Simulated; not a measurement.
# The complex V_C-V_C in C (Fd-3m) at charge −2

Wanted: the geometry of V_C-V_C at charge −2 in C (Fd-3m), and the states that it brings. We take a cell of 128 host atoms with 2 C taken out.

Calculated with an electronic-structure code; plane-wave PAW DFT, PBEsol; relaxation and single points of a defect supercell at fixed charge in a uniform background.

## 1. The structure

The cell holds 126 atoms: 126 C. Its edges and angles: a = 10.052 Å, b = 10.052 Å, c = 10.052 Å, α = 60.0°, β = 60.0°, γ = 60.0°. It derives from C (space group Fd-3m). Nearest the centre at fractional (0.406, 0.531, 0.531): C53 at 1.94 Å, C84 at 1.94 Å, C83 at 1.94 Å, C54 at 1.94 Å, C77 at 1.94 Å, C60 at 1.94 Å, C55 at 2.63 Å, C76 at 2.63 Å. The cell carries charge −2.

Known beforehand: the electronic dielectric constant, 5.87, and the static one, 5.87, from a response run on this crystal (DFPT, PBEsol) at that run's own cell.

The cell's shortest repeat is 10.1 Å.

The total moment is held at 2 μB.

## 2. Relaxing the atoms, PBEsol

Each atom starts 0.05 Å or so off its site in a random direction: a symmetric start keeps its symmetry, and would miss off-centre moves and Jahn–Teller distortions. Forces are taken at one point at (¼, ¼, ¼). The cell holds 2 electrons more than the neutral one, with a uniform background that keeps it neutral on the whole. The moment is locked at 2 μB to get this spin state; other moments, where tried, are runs of their own.

Input file qm2_M2.relax/input.yaml:

```yaml
crystal:
  lattice:
    - [0.0, 7.10752372, 7.10752372]
    - [7.10752372, 0.0, 7.10752372]
    - [7.10752372, 7.10752372, 0.0]
  atoms:
    - { symbol: C, position: [0.0, 0.0, 0.0] }
    - { symbol: C, position: [0.0625, 0.0625, 0.0625] }
[... 13 atom lines left out ...]
    - { symbol: C, position: [0.0625, 0.3125, 0.8125] }
[... 5 atom lines left out ...]
    - { symbol: C, position: [0.0625, 0.5625, 0.5625] }
    - { symbol: C, position: [0.0, 0.5, 0.75] }
    - { symbol: C, position: [0.0625, 0.5625, 0.8125] }
[... 4 atom lines left out ...]
    - { symbol: C, position: [0.0, 0.75, 0.5] }
    - { symbol: C, position: [0.0625, 0.8125, 0.5625] }
    - { symbol: C, position: [0.0, 0.75, 0.75] }
[... 3 atom lines left out ...]
    - { symbol: C, position: [0.25, 0.0, 0.25] }
[... 1 atom line left out ...]
    - { symbol: C, position: [0.25, 0.0, 0.5] }
[... 3 atom lines left out ...]
    - { symbol: C, position: [0.25, 0.25, 0.0] }
[... 4 atom lines left out ...]
    - { symbol: C, position: [0.3125, 0.3125, 0.5625] }
    - { symbol: C, position: [0.25, 0.25, 0.75] }
    - { symbol: C, position: [0.3125, 0.3125, 0.8125] }
    - { symbol: C, position: [0.25, 0.5, 0.0] }
[... 1 atom line left out ...]
    - { symbol: C, position: [0.25, 0.5, 0.25] }
    - { symbol: C, position: [0.3125, 0.5625, 0.3125] }
    - { symbol: C, position: [0.25, 0.5, 0.5] }
    - { symbol: C, position: [0.25, 0.5, 0.75] }
    - { symbol: C, position: [0.3125, 0.5625, 0.8125] }
[... 2 atom lines left out ...]
    - { symbol: C, position: [0.25, 0.75, 0.25] }
    - { symbol: C, position: [0.3125, 0.8125, 0.3125] }
    - { symbol: C, position: [0.25, 0.75, 0.5] }
    - { symbol: C, position: [0.3125, 0.8125, 0.5625] }
    - { symbol: C, position: [0.25, 0.75, 0.75] }
[... 12 atom lines left out ...]
    - { symbol: C, position: [0.5625, 0.3125, 0.3125] }
    - { symbol: C, position: [0.5, 0.25, 0.5] }
    - { symbol: C, position: [0.5625, 0.3125, 0.5625] }
    - { symbol: C, position: [0.5, 0.25, 0.75] }
    - { symbol: C, position: [0.5625, 0.3125, 0.8125] }
[... 2 atom lines left out ...]
    - { symbol: C, position: [0.5, 0.5, 0.25] }
    - { symbol: C, position: [0.5625, 0.5625, 0.3125] }
    - { symbol: C, position: [0.5625, 0.5625, 0.5625] }
    - { symbol: C, position: [0.5, 0.5, 0.75] }
    - { symbol: C, position: [0.5625, 0.5625, 0.8125] }
[... 1 atom line left out ...]
    - { symbol: C, position: [0.5625, 0.8125, 0.0625] }
    - { symbol: C, position: [0.5, 0.75, 0.25] }
    - { symbol: C, position: [0.5625, 0.8125, 0.3125] }
    - { symbol: C, position: [0.5, 0.75, 0.5] }
    - { symbol: C, position: [0.5625, 0.8125, 0.5625] }
[... 13 atom lines left out ...]
    - { symbol: C, position: [0.8125, 0.3125, 0.3125] }
    - { symbol: C, position: [0.75, 0.25, 0.5] }
    - { symbol: C, position: [0.8125, 0.3125, 0.5625] }
[... 4 atom lines left out ...]
    - { symbol: C, position: [0.75, 0.5, 0.25] }
    - { symbol: C, position: [0.8125, 0.5625, 0.3125] }
    - { symbol: C, position: [0.75, 0.5, 0.5] }
[... 10 atom lines left out ...]
    - { symbol: C, position: [0.8125, 0.8125, 0.8125] }
  host:
    repeats: [4, 4, 4]
    atoms:
      - { symbol: C, position: [0.0, 0.0, 0.0] }
      - { symbol: C, position: [0.25, 0.25, 0.25] }
total_charge: -2
basis:
  ecutwfc: 420
  xc_grid: 2
hamiltonian:
  xc: pbesol
  pseudopotentials: { kind: paw, paw: { folder: soft_1 }, xc_functional: pbe }
kpoints:
  mp_grid: { grid: [1, 1, 1], shift: [0.25, 0.25, 0.25] }
magnetization:
  spin_polarized: true
  initial_magnetization: 2
  spin_locking: { lock_magnetization: hard }
scf:
  occupations: { method: fixed }
  max_iter: 80
output:
  forces: true
  charged_corrections:
    epsilon: 5.87
    static_epsilon: 5.87
    defect_position: [0.40625, 0.53125, 0.53125]
relax:
  f_tol: 0.02
  max_steps: 80
  random_displacement: { amplitude: 0.05, seed: 7015 }
checkpoint:
  write: "../qm2_M2.relax.run"
  compress: false
  write_wavefunctions: true
  write_every: 100000
```

On the command line:

```console
dft run input.yaml --threads 4 --pin off --max-ram 15073MiB --backend cpu --events-out ev --progress --plain --runs-dir out
```

Numbers of over 12 decimals in the logs are rounded to 6 here.

The program printed:

```text
[... repeated set-up lines and file paths are left out, and long positions are rounded to six places ...]
Engine: dft, aarch64-unknown-linux-gnu
Pseudopotentials: kind: paw
Pseudopotential: C, paw, valence charge 4, recommended cutoff 420 eV (normal), soft_1/C.paw
Functional definition: PBEsol
  exchange = pbesol_x
  correlation = pbesol_c
Crystal: 126 atoms, lattice volume = 718.100 Å³
Basis set: ecut = 420 eV, 14163 PW (Γ), exchange–correlation on 144×144×144 points (8 copies of the dense FFT grid, shifted against one another)
Bands: 380, of which v1, the nominal top of the filled ones, is band 253 counted from 1 (252 counted from 0)
Symmetry: 1 space group operations
k-points: 1
Non-local potential: C, projectors of the file, l = 0: 2, l = 1: 2, l = 2: 1
PAW form: soft (Blöchl's): semilocal exchange-correlation on the pseudo side does not see the compensation charge
PAW frozen core: C, regenerated for the run's functional, and the local potential with it (the file was generated under x = pbe(κ = 0.804, μ = 0.219515), c = pbe(β = 0.066725))
PAW one-centre angular grid: C, 110 points (default); XC on 64 Gauss nodes
Initial density: superposition of atomic densities (chi_scale 0.1, normalization cell)
Starting moments: Σ|m| = 2 μB on 126 of 126 sites
Initial wavefunctions: pseudopotential atomic-orbital guess
Functional: x = pbesol(κ = 0.804, μ = 0.123457), c = pbesol(β = 0.046)
SCF iter   1: F=—  HF=-31066.284885 eV  |F-HF|=—  |Δ(HF+E_count)|=         —  Δρ=6.93e-2 (↑6.93e-2 ↓6.88e-2)  dr2=9.67e1  dr2_m=3.15e-1  M=2.000 μB ∫|m|=2.003 μB  β_m=0.30  ethr=3.10e-3  ⟨swp⟩=5.0  Hψ=2574  notcnv=0  defer=240
preconditioner: auto → Resta (q_TF=auto, 2.574 Å⁻¹)  ε∞=4.3  [insulator: Δε(μ)=0.144 eV  Ē_g=17.099 eV  n_scr=180 (ndim 8)  ℏωp=31.2 eV  f_vac=0.000  ε∞_Penn≈4.3]
spin=Collinear: Resta preconditioning applied to the charge; magnetization (m = ρ↑ − ρ↓) channel mixes plain (no charge-response kernel on spin).
SCF iter   2: F=—  HF=-31049.178387 eV  |F-HF|=—  |Δ(HF+E_count)|=    1.71e1  Δρ=5.04e-2 (↑5.02e-2 ↓5.04e-2)  dr2=5.11e1  dr2_m=3.28e-1  M=2.000 μB ∫|m|=2.014 μB  β_m=0.65  ethr=3.10e-3  ⟨swp⟩=3.0  Hψ=1293  notcnv=0  defer=243
SCF iter   3: F=—  HF=-31032.494577 eV  |F-HF|=—  |Δ(HF+E_count)|=    1.67e1  Δρ=2.30e-2 (↑1.49e-2 ↓2.30e-2)  dr2=1.32e1  dr2_m=3.59e-1  M=2.000 μB ∫|m|=2.170 μB  β_m=0.53  ethr=3.10e-3  ⟨swp⟩=3.5  Hψ=1052  notcnv=0  defer=247
SCF iter   4: F=—  HF=-31030.181215 eV  |F-HF|=—  |Δ(HF+E_count)|=    2.31e0  Δρ=9.97e-3 (↑5.13e-3 ↓9.97e-3)  dr2=1.83e0  dr2_m=7.74e-2  M=2.000 μB ∫|m|=2.160 μB  β_m=0.74  ethr=2.62e-3  ⟨swp⟩=3.0  Hψ=806  notcnv=0  defer=242
SCF iter   5: F=—  HF=-31030.135494 eV  |F-HF|=—  |Δ(HF+E_count)|=   4.57e-2  Δρ=4.17e-3 (↑3.65e-3 ↓4.17e-3)  dr2=7.84e-1  dr2_m=1.79e-3  M=2.000 μB ∫|m|=2.178 μB  β_m=0.62  ethr=3.61e-4  ⟨swp⟩=3.5  Hψ=957  notcnv=0  defer=250
SCF iter   6: F=—  HF=-31030.098415 eV  |F-HF|=—  |Δ(HF+E_count)|=   3.71e-2  Δρ=2.46e-3 (↑2.11e-3 ↓2.46e-3)  dr2=2.14e-1  dr2_m=2.38e-3  M=2.000 μB ∫|m|=2.181 μB  β_m=0.61  ethr=1.55e-4  ⟨swp⟩=3.0  Hψ=554  notcnv=0  defer=250
SCF iter   7: F=—  HF=-31030.084179 eV  |F-HF|=—  |Δ(HF+E_count)|=   1.42e-2  Δρ=9.20e-4 (↑6.33e-4 ↓9.20e-4)  dr2=2.05e-2  dr2_m=4.36e-4  M=2.000 μB ∫|m|=2.183 μB  β_m=0.54  ethr=4.23e-5  ⟨swp⟩=3.0  Hψ=607  notcnv=0  defer=250
SCF iter   8: F=—  HF=-31030.083681 eV  |F-HF|=—  |Δ(HF+E_count)|=   4.98e-4  Δρ=5.59e-4 (↑2.25e-4 ↓5.59e-4)  dr2=4.05e-3  dr2_m=4.45e-4  M=2.000 μB ∫|m|=2.187 μB  β_m=0.66  ethr=4.05e-6  ⟨swp⟩=2.5  Hψ=758  notcnv=0  defer=250
SCF iter   9: F=—  HF=-31030.083098 eV  |F-HF|=—  |Δ(HF+E_count)|=   5.83e-4  Δρ=2.61e-4 (↑1.59e-4 ↓2.61e-4)  dr2=8.94e-4  dr2_m=1.57e-4  M=2.000 μB ∫|m|=2.191 μB  β_m=0.83  ethr=8.01e-7  ⟨swp⟩=3.0  Hψ=996  notcnv=0  defer=240
SCF iter  10: F=—  HF=-31030.083193 eV  |F-HF|=—  |Δ(HF+E_count)|=   9.54e-5  Δρ=1.08e-4 (↑8.05e-5 ↓1.08e-4)  dr2=1.06e-4  dr2_m=4.42e-5  M=2.000 μB ∫|m|=2.193 μB  β_m=0.91  ethr=1.77e-7  ⟨swp⟩=3.5  Hψ=1035  notcnv=0  defer=240
SCF iter  11: F=—  HF=-31030.083297 eV  |F-HF|=—  |Δ(HF+E_count)|=   1.04e-4  Δρ=9.17e-5 (↑7.57e-5 ↓9.17e-5)  dr2=4.51e-5  dr2_m=3.96e-5  M=2.000 μB ∫|m|=2.197 μB  β_m=0.95  ethr=2.10e-8  ⟨swp⟩=3.0  Hψ=1025  notcnv=0  defer=240
SCF iter  12: F=—  HF=-31030.083394 eV  |F-HF|=—  |Δ(HF+E_count)|=   9.65e-5  Δρ=8.11e-5 (↑7.14e-5 ↓8.11e-5)  dr2=2.10e-5  dr2_m=3.54e-5  M=2.000 μB ∫|m|=2.200 μB  β_m=0.98  ethr=8.92e-9  ⟨swp⟩=3.0  Hψ=1037  notcnv=0  defer=240
SCF iter  13: F=—  HF=-31030.083641 eV  |F-HF|=—  |Δ(HF+E_count)|=   2.48e-4  Δρ=7.37e-5 (↑6.37e-5 ↓7.37e-5)  dr2=1.01e-5  dr2_m=2.99e-5  M=2.000 μB ∫|m|=2.211 μB  β_m=0.50  ethr=1.98e-9  ⟨swp⟩=6.0  Hψ=2266  notcnv=0
SCF iter  14: F=—  HF=-31030.083803 eV  |F-HF|=—  |Δ(HF+E_count)|=   1.61e-4  Δρ=6.23e-5 (↑6.23e-5 ↓6.13e-5)  dr2=1.65e-6  dr2_m=2.48e-5  M=2.000 μB ∫|m|=2.224 μB  β_m=0.49  ethr=1.98e-9  ⟨swp⟩=5.0  Hψ=2218  notcnv=0
SCF iter  15: F=—  HF=-31030.084020 eV  |F-HF|=—  |Δ(HF+E_count)|=   2.17e-4  Δρ=6.19e-5 (↑4.49e-5 ↓6.19e-5)  dr2=6.95e-6  dr2_m=1.83e-5  M=2.000 μB ∫|m|=2.258 μB  β_m=0.36  ethr=3.26e-10  ⟨swp⟩=6.0  Hψ=2337  notcnv=0
SCF iter  16: F=—  HF=-31030.084197 eV  |F-HF|=—  |Δ(HF+E_count)|=   1.77e-4  Δρ=4.28e-5 (↑4.05e-5 ↓4.28e-5)  dr2=2.87e-6  dr2_m=1.08e-5  M=2.000 μB ∫|m|=2.300 μB  β_m=1.00  ethr=3.26e-10  ⟨swp⟩=6.0  Hψ=2338  notcnv=0
SCF iter  17: F=—  HF=-31030.084315 eV  |F-HF|=—  |Δ(HF+E_count)|=   1.18e-4  Δρ=3.32e-5 (↑1.64e-5 ↓3.32e-5)  dr2=8.77e-6  dr2_m=3.26e-6  M=2.000 μB ∫|m|=2.389 μB  β_m=1.00  ethr=3.26e-10  ⟨swp⟩=7.0  Hψ=2698  notcnv=0
SCF iter  18: F=—  HF=-31030.084287 eV  |F-HF|=—  |Δ(HF+E_count)|=   2.81e-5  Δρ=3.16e-5 (↑2.99e-5 ↓3.16e-5)  dr2=2.09e-5  dr2_m=3.29e-6  M=2.000 μB ∫|m|=2.324 μB  β_m=0.69  ethr=3.26e-10  ⟨swp⟩=6.0  Hψ=2496  notcnv=0
SCF iter  19: F=—  HF=-31030.084297 eV  |F-HF|=—  |Δ(HF+E_count)|=   9.89e-6  Δρ=2.47e-5 (↑2.47e-5 ↓2.39e-5)  dr2=8.88e-6  dr2_m=2.62e-6  M=2.000 μB ∫|m|=2.330 μB  β_m=0.85  ethr=3.26e-10  ⟨swp⟩=1.0  Hψ=1872  notcnv=0
SCF iter  20: F=—  HF=-31030.084319 eV  |F-HF|=—  |Δ(HF+E_count)|=   2.19e-5  Δρ=1.54e-5 (↑1.54e-5 ↓1.54e-5)  dr2=3.23e-6  dr2_m=1.12e-6  M=2.000 μB ∫|m|=2.344 μB  β_m=0.75  ethr=3.26e-10  ⟨swp⟩=5.0  Hψ=2170  notcnv=0
SCF iter  21: F=-31030.084332 eV  HF=-31030.084333 eV  |F-HF|=5.16e-8  |Δ(HF+E_count)|=   1.37e-5  Δρ=3.27e-6 (↑2.15e-6 ↓3.27e-6)  dr2=1.09e-7  dr2_m=3.49e-8  M=2.000 μB ∫|m|=2.366 μB  ethr=3.26e-10  ⟨swp⟩=5.0  Hψ=2192  notcnv=0
SCF 1 converged in 21 iterations: F = -31030.084332 eV  dr2 = 1.09e-7
[...]
relax step   6: F+E_penalty+E_count = -31037.44923658 eV  Δ(F+E_penalty+E_count) = -9.624e-4 eV  max|allowed force component| = 4.027e-2 eV/Å  Δτ_max = 0.0061 Å  (10 SCF iters, accepted)
relax step   7: F+E_penalty+E_count = -31037.44895906 eV  Δ(F+E_penalty+E_count) = +2.775e-4 eV  max|allowed force component| = 6.014e-2 eV/Å  Δτ_max = 0.0028 Å  (14 SCF iters, rejected (line search))
SCF iter   1: F=—  HF=-31037.450393 eV  |F-HF|=—  |Δ(HF+E_count)|=         —  Δρ=1.20e-4 (↑1.19e-4 ↓1.20e-4)  dr2=2.21e-4  dr2_m=1.25e-5  M=2.000 μB ∫|m|=2.203 μB  β_m=0.30  ethr=3.78e-7  ⟨swp⟩=5.0  Hψ=1439  notcnv=0  defer=250
SCF iter   2: F=—  HF=-31037.450361 eV  |F-HF|=—  |Δ(HF+E_count)|=   3.24e-5  Δρ=8.43e-5 (↑8.43e-5 ↓8.11e-5)  dr2=8.90e-5  dr2_m=6.82e-6  M=2.000 μB ∫|m|=2.203 μB  β_m=0.54  ethr=4.38e-8  ⟨swp⟩=2.0  Hψ=778  notcnv=0  defer=238
SCF iter   3: F=—  HF=-31037.449636 eV  |F-HF|=—  |Δ(HF+E_count)|=   7.25e-4  Δρ=4.74e-5 (↑4.03e-5 ↓4.74e-5)  dr2=8.44e-5  dr2_m=1.14e-6  M=2.000 μB ∫|m|=2.203 μB  β_m=0.46  ethr=1.76e-8  ⟨swp⟩=2.0  Hψ=895  notcnv=0  defer=238
SCF iter   4: F=—  HF=-31037.449629 eV  |F-HF|=—  |Δ(HF+E_count)|=   7.41e-6  Δρ=1.57e-5 (↑1.03e-5 ↓1.57e-5)  dr2=4.66e-6  dr2_m=4.54e-7  M=2.000 μB ∫|m|=2.203 μB  β_m=0.43  ethr=1.67e-8  ⟨swp⟩=2.0  Hψ=613  notcnv=0  defer=238
SCF iter   5: F=—  HF=-31037.449629 eV  |F-HF|=—  |Δ(HF+E_count)|=   1.06e-7  Δρ=7.87e-6 (↑7.61e-6 ↓7.87e-6)  dr2=2.23e-7  dr2_m=3.19e-7  M=2.000 μB ∫|m|=2.203 μB  β_m=0.69  ethr=9.20e-10  ⟨swp⟩=2.0  Hψ=622  notcnv=0  defer=238
SCF iter   6: F=—  HF=-31037.449629 eV  |F-HF|=—  |Δ(HF+E_count)|=   5.52e-7  Δρ=6.19e-6 (↑4.22e-6 ↓6.19e-6)  dr2=1.05e-7  dr2_m=1.66e-7  M=2.000 μB ∫|m|=2.203 μB  β_m=0.85  ethr=1.98e-11  ⟨swp⟩=4.5  Hψ=2175  notcnv=0
iter 7 did not close the SCF: its close was put off for a magnetic moment that had not settled (scf_convergence_deferred on its scf_iter line)
SCF iter   7: F=-31037.449630 eV  HF=-31037.449630 eV  |F-HF|=3.20e-8  |Δ(HF+E_count)|=   4.48e-7  Δρ=3.00e-6 (↑2.64e-6 ↓3.00e-6)  dr2=8.31e-8  dr2_m=3.93e-8  M=2.000 μB ∫|m|=2.203 μB  β_m=0.90  ethr=1.98e-11  ⟨swp⟩=5.0  Hψ=2103  notcnv=0
iter 8 did not close the SCF: its close was put off for a magnetic moment that had not settled (scf_convergence_deferred on its scf_iter line)
SCF iter   8: F=-31037.449630 eV  HF=-31037.449630 eV  |F-HF|=6.11e-8  |Δ(HF+E_count)|=   1.19e-7  Δρ=1.80e-6 (↑1.48e-6 ↓1.80e-6)  dr2=7.92e-8  dr2_m=6.31e-9  M=2.000 μB ∫|m|=2.203 μB  β_m=0.81  ethr=1.64e-11  ⟨swp⟩=2.0  Hψ=2233  notcnv=0
SCF iter   9: F=-31037.449630 eV  HF=-31037.449630 eV  |F-HF|=1.34e-9  |Δ(HF+E_count)|=   7.97e-9  Δρ=4.04e-7 (↑3.65e-7 ↓4.04e-7)  dr2=2.73e-9  dr2_m=4.86e-10  M=2.000 μB ∫|m|=2.203 μB  ethr=1.56e-11  ⟨swp⟩=1.5  Hψ=1770  notcnv=0
SCF 8 converged in 9 iterations: F = -31037.449630 eV  dr2 = 2.73e-9
relax step   8: F+E_penalty+E_count = -31037.44962986 eV  Δ(F+E_penalty+E_count) = -3.933e-4 eV  max|allowed force component| = 3.128e-3 eV/Å  Δτ_max = 0.0011 Å  (9 SCF iters, accepted)
NSCF: frozen V_eff on 1 k-points
the band table was solved once a step of the walk had ended and its energy, with any forces and stress, was formed, with the checks that follow a solve (3680 applications of the Hamiltonian). They found nothing against the state; [...]
SCF converged after 9 iterations
Stability checked in part: among states of this total moment the steps that led to this state did not find it unstable. No probe was made; neither looks for a lower state of another moment (fixed_total_moment; see scf.lower_state_search)
Magnetization: 2.0000 μB (254.0000 up, 252.0000 down)
Absolute magnetization: 2.2045 μB (∫|ρ↑−ρ↓|, with the PAW one-centre terms)
Spin contamination: 0.0062 ħ² per cell (⟨S²⟩ above its minimum at these occupations)
Per-site moments (μB) at R_I (Å): [(0.000401062, 0.634933), (0.000231059, 0.634877), (0.00112012, 0.634644), [... 123 left out ...]
Free energy (F): -31037.449630 eV
Harris-Foulkes:  -31037.449630 eV  (|F-HF|=1.34e-9)
Internal energy: -31037.449630 eV  (E = F + TS)
E sigma→0 (E₀):  -31037.449630 eV
Fermi energy:    15.240032 (↑ 15.240032, ↓ 15.232699) eV
--- Per-component energies (eV) ---
  E_band       = 2132.057053
  E_kinetic    = 11389.230238
  E_local      = -7481.011170  (includes V_loc(G=0)·N_el)
  E_nonlocal   = 2903.580288
  E_hartree    = 1870.800075
  E_xc         = -5998.339718
  E_vxc        = -7432.412295  (∫ρ·V_xc dr)
  E_paw        = -12109.988949  (= ΣΔE_a)
  E_vpaw       = -988.932588  (= ΣTr[D̂ρ^β])
  E_aug_tail   = 0.002569  (compensation charges beyond the density's cutoff)
  E_ewald      = -21614.381624
  E_core_change = 2.658661  (= ΣΔE_core)
  E_smearing   = -0.000000  (= −TS)
  E_closure    = -0.000000  (closes the sum)
  E_deformation_potential = -42.935032  (in the stress; not in F)
  Σ components = -31037.449630   (vs F -31037.449630, Δ=0.00e0)
--- Forces (eV/Å), atoms counted from 1 ---
  atom   1  C     -0.00050941     0.00044457    -0.00046008
  atom   2  C      0.00052686    -0.00011914    -0.00030149
  [... 50 atoms left out ...]
  atom  53  C     -0.00126673     0.00273397    -0.00015752
  atom  54  C     -0.00312826    -0.00006752     0.00052710
  [... 4 atoms left out ...]
  atom  59  C     -0.00116441    -0.00076913     0.00060232
  atom  60  C      0.00136402     0.00127182     0.00109928
  atom  61  C      0.00189663    -0.00073729     0.00173188
  [... 15 atoms left out ...]
  atom  77  C     -0.00077659    -0.00294131    -0.00036365
  [... 5 atoms left out ...]
  atom  83  C      0.00201444    -0.00009543    -0.00094718
  atom  84  C      0.00242445    -0.00134743     0.00139995
  atom  85  C     -0.00036775     0.00079695    -0.00122179
  [... 5 atoms left out ...]
  atom  91  C     -0.00059410     0.00072201    -0.00154547
  [... 35 atoms left out ...]
  max |Σ_I F_I| component: 8.15e-6 eV/Å
--- Charged-cell corrections in eV (Makov–Payne, q = -2.000 e, ε = 5.870) ---
  F (periodic)     = -31037.449630  (uncorrected; the corrections below are reported, never added to it)
  E_corr1          = +1.582420  (monopole, q²α_M/2εL)
  F Makov-Payne    = -31035.867210  (F + E_corr1; no measured alignment; for a localised charge, not one spread in a band: unchecked)
  no potential alignment in this run, which stands beside a crystal: run the host's input off dft write-host-input, and read the two finished runs by dft place-levels (neither reads a slab, a wire or a sheet, whose cell leaves a vacuum)
--- Band table (eV) ---
  k-point 0 ↑: bands = ["-8.3983", "-7.5227", "-6.9951", "-6.9764", [... 372 left out ...] "24.0068", "24.0387", "24.0943", "24.1247"]
  k-point 0 ↓: bands = ["-8.3874", "-7.5135", "-6.9869", "-6.9690", [... 372 left out ...] "24.0255", "24.0588", "24.1213", "24.1370"]
--- Relaxed structure (8 steps of the walk, 6 accepted, 0 SCFs on fresh bases) ---
  F+E_penalty+E_count = -31037.44962986 eV   max|allowed force component| = 3.128e-3 eV/Å
  atoms:
    - { symbol: C, position: [-0.000327, 6.044355795794951e-6, -6.651633300569198e-5] }
    - { symbol: C, position: [0.062173, 0.062642, 0.062568] }
    [... 50 atoms left out ...]
    - { symbol: C, position: [0.245381, 0.496176, 0.496077] }
    - { symbol: C, position: [0.247542, 0.496240, 0.758373] }
    [... 4 atoms left out ...]
    - { symbol: C, position: [0.312462, 0.811300, 0.314015] }
    - { symbol: C, position: [0.247543, 0.758405, 0.496166] }
    - { symbol: C, position: [0.312307, 0.810358, 0.561621] }
    [... 15 atoms left out ...]
    - { symbol: C, position: [0.564257, 0.304246, 0.566378] }
    [... 5 atoms left out ...]
    - { symbol: C, position: [0.564253, 0.566431, 0.304166] }
    - { symbol: C, position: [0.566408, 0.566487, 0.566450] }
    - { symbol: C, position: [0.499968, 0.500393, 0.747834] }
    [... 5 atoms left out ...]
    - { symbol: C, position: [0.499967, 0.747884, 0.500329] }
    [... 35 atoms left out ...]
```

It took 8.7 min on 4 threads of Arm Neoverse V2, shared host; peak memory 3.2 GiB.

[end of part 1 of 2]

[Logs are printed without paths, hosts, clocks, repeated set-up lines and the standing remarks that a program may print on its own settings, such as how far it seeks lower states.]

[Hosts, paths, dates, database ids (printed as entryN), source tags and the programs' standing remarks are cut or masked in the printed files.]

[A defect's name tells the site on which it was built; relaxed atoms can leave that site.]

[For some hosts the program warned that the k-mesh of the response run may be too coarse for force constants and the static dielectric constant; such warnings are not shown here.]
